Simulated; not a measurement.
# The self-interstitial P_i (6-fold void) in BP (F-43m) at charge −3, part 2 of 2

One charge state (−3) of a self-interstitial in BP (F-43m), run in a cell of 54 host atoms with 1 P put in.

Plane-wave PAW DFT, r2SCAN; relaxation and single points of a defect supercell at fixed charge in a uniform background.

So far. Step 2 (Relaxation, r2SCAN): Among the atoms that came to bonding distance: P50–P8 2.44 Å (from 3.21); P50–P18 2.49 Å (from 3.21).

**3. Levels and charges at this geometry**

Level of this step: plane-wave PAW DFT, r2SCAN; single point of a charged defect supercell on the structure relaxed with r2SCAN; PAW set soft_1.

This run also reports how far each state near the gap is spread.

Input file qm3.point/input.yaml:

```yaml
crystal:
  checkpoint: "../qm3.relax.run"
  host: checkpoint
total_charge: -3
basis:
  ecutwfc: 500
  xc_grid: 2
hamiltonian:
  xc: r2scan
  pseudopotentials: { kind: paw, paw: { folder: soft_1 } }
kpoints:
  mp_grid: { grid: [2, 2, 2], shift: [0.5, 0.5, 0.5] }
scf:
  occupations: { method: fixed }
  max_iter: 100
output:
  forces: true
  eigenvalues: true
  charged_corrections:
    epsilon: 9.31
    static_epsilon: 9.42
    defect_position: [0.791667, 0.125, 0.291667]
  eigenstates: { localisation: true }
  populations: true
checkpoint:
  read: "../qm3.relax.run"
  write: "../qm3.point.run"
  compress: false
  write_wavefunctions: false
  write_every: 100000
```

Command:

```bash
> dft run input.yaml --threads 4 --pin off --max-ram 7536MiB --backend cpu --events-out ev --progress --plain --runs-dir out
```

Numbers of over 12 decimals in the logs are rounded to 6 here.

What it wrote:

```text
[...]
crystal.checkpoint: the structure is that of <dir>, a `relax` run, at its step 15: its result, under r2scan at a charge of -3 e; 55 atoms read, 0 with a starting moment; crystal.structure_sha256 for this input is
[...]
Crystal: 55 atoms, lattice volume = 630.129 Å³
Basis set: ecut = 500 eV, 16049 PW (Γ), exchange–correlation on 144×144×144 points (8 copies of the dense FFT grid, shifted against one another)
Bands: 167, of which v1, the nominal top of the filled ones, is band 112 counted from 1 (111 counted from 0)
Symmetry: 1 space group operations
[...]
k-points: 4 of 8 (time reversal used)
[...]
SCF iter   1: F=—  HF=-25468.618275 eV  |F-HF|=—  |Δ(HF+E_count)|=         —  Δρ=5.53e-7  dr2=1.89e-9  dr2_τ=4.49e-11  ethr=2.68e-12  ⟨swp⟩=3.0  Hψ=1567  notcnv=0
[...]
SCF iter   2: F=-25468.618275 eV  HF=-25468.618275 eV  |F-HF|=4.29e-10  |Δ(HF+E_count)|=  6.62e-10  Δρ=3.53e-7  dr2=7.26e-10  dr2_τ=1.22e-11  ethr=1.00e-12  ⟨swp⟩=2.0  Hψ=1132  notcnv=0
SCF 1 converged in 2 iterations: F = -25468.618275 eV  dr2 = 7.26e-10
[...]
SCF converged after 2 iterations
Free energy (F): -25468.618275 eV
[...]
Internal energy: -25468.618275 eV  (E = F + TS)
E sigma→0 (E₀):  -25468.618275 eV
Fermi energy:    11.385969 eV
[...]
--- Forces (eV/Å), atoms counted from 1 ---
  atom   1  B      0.00045733     0.00263388    -0.00066671
  atom   2  P     -0.00162276     0.00063969     0.00093463
  atom   3  B     -0.00014056    -0.00167298    -0.00103339
  [... 3 atoms left out ...]
  atom   7  B     -0.00058825     0.00026061    -0.00051536
  [... 12 atoms left out ...]
  atom  20  P     -0.00133339     0.00213263     0.00076581
  [... 17 atoms left out ...]
  atom  38  P     -0.00108843     0.00142062     0.00180266
  atom  39  B     -0.00106594    -0.00047471    -0.00074972
  [... 2 atoms left out ...]
  atom  42  P      0.00148447    -0.00156308    -0.00024056
  atom  43  B     -0.00028338     0.00002460    -0.00015872
  [... 1 atom left out ...]
  atom  45  B      0.00083461    -0.00211561    -0.00118169
  [... 4 atoms left out ...]
  atom  50  P      0.00668249    -0.00146531     0.00192721
  [... 4 atoms left out ...]
  atom  55  P     -0.00487874     0.00279846    -0.00028289
  max |Σ_I F_I| component: 2.17e-3 eV/Å
--- Charged-cell corrections in eV (Makov–Payne, q = -3.000 e, ε = 9.310 of the electrons, 9.420 with the ions) ---
[...]
E_corr1          = +2.344829  (monopole, q²α_M/2εL)
  F Makov-Payne    = n/a  (the rows are of the electrons' constant alone; dft place-levels tells what screens the charge)
[...]
--- Band table (eV) ---
[...]
[... further k-points left out ...]
--- Löwdin populations: 55 sites ---
  site symbol       q [e]
     0      B      3.7063
     1      P      4.3346
     2      B      3.7078
  [... 3 atoms left out ...]
     6      B      3.6771
  [... 12 atoms left out ...]
    19      P      4.2745
  [... 17 atoms left out ...]
    37      P      4.2718
    38      B      3.7446
  [... 2 atoms left out ...]
    41      P      4.3415
    42      B      3.6740
  [... 1 atom left out ...]
    44      B      3.6819
  [... 4 atoms left out ...]
    49      P      4.7230
  [... 4 atoms left out ...]
    54      P      4.7187
  spilling = 0.010985 (of n_electrons = 224.000000)
```

Run time: 10 s. Hardware: 4 threads of Intel Xeon 6975P-C (Granite Rapids), shared host; peak memory 2.7 GiB.

From eigenstates.tsv, first k-point; energies on the run's zero. The participation number counts the atoms that a state is spread over, of 55; bands count from 0.

```
spin  band  energy (eV)  occupation  participation  largest share on  share
both   106        8.686        2.00           19.4               P50   0.16
both   107        9.005        2.00           37.7               P55   0.09
both   108        9.187        2.00           52.1               B27   0.04
both   109        9.446        2.00           14.5               P55   0.22
both   110        9.796        2.00           10.9               P50   0.25
both   111       11.080        2.00           50.9               P50   0.04
both   112       11.268        0.00           51.3               P30   0.03
both   113       11.323        0.00           50.7               P30   0.03
both   114       11.499        0.00           51.3                P2   0.03
both   115       11.581        0.00           45.5               P24   0.04
both   116       11.640        0.00           43.4               P10   0.04
```

Löwdin populations of the atoms near the centre, and their excess over far atoms of the same element, which can also hold differences between inequivalent host sites (the log counts sites from 0):

```
atom  distance from the centre (Å)  electrons  excess
 P55                          0.79      4.719   0.397
  B3                          1.92      3.708   0.021
 B39                          1.96      3.745   0.058
 B45                          1.97      3.682  -0.005
 P20                          1.98      4.274  -0.047
 P38                          2.00      4.272  -0.049
 P50                          2.75      4.723   0.402
 P42                          2.88      4.342   0.020
```

**4. Outcome**

```
charge                                                                 : −3
total moment                                                           : none, the run has no spin polarisation
energy gained in the first finished relaxation of this state as set up : 7.35 eV, from the start as set up
largest displacement from the places given at the start                : 1.03 Å
neighbours of P55                                                      : B 1.85, B 1.89, P 1.98, P 2.44, P 2.49, B 2.66 Å
states at the filling edge                                             : highest filled above lowest empty
```

What this shows: At charge −3 the cell relaxes by 7.35 eV from its start (a figure that depends in part on that start) in its first finished relaxation; after the last one (r2SCAN) atoms stand up to 1.03 Å from the places given at the start. The energy fell by 7.351 eV from the randomly displaced start; against the sites as typed, P50 ends farthest off, by 1.03 Å, once the mean shift is taken out. P55 ends 0.79 Å from where it was put, so the defect's name tells the start alone. Under r2SCAN at a 2×2×2 shifted mesh, the highest filled level lies above the lowest empty one, over k-points or spin channels, which fixed occupations don't describe. Limits: r2SCAN makes the gap too small and tends to spread out bound carriers.

[Logs are printed without paths, hosts, clocks, repeated set-up lines and the standing remarks that a program may print on its own settings, such as how far it seeks lower states.]

[Hosts, paths, dates, database ids (printed as entryN), source tags and the programs' standing remarks are cut or masked in the printed files.]

[A defect's name tells the site on which it was built; relaxed atoms can leave that site.]

[For some hosts the program warned that the k-mesh of the response run may be too coarse for force constants and the static dielectric constant; such warnings are not shown here.]
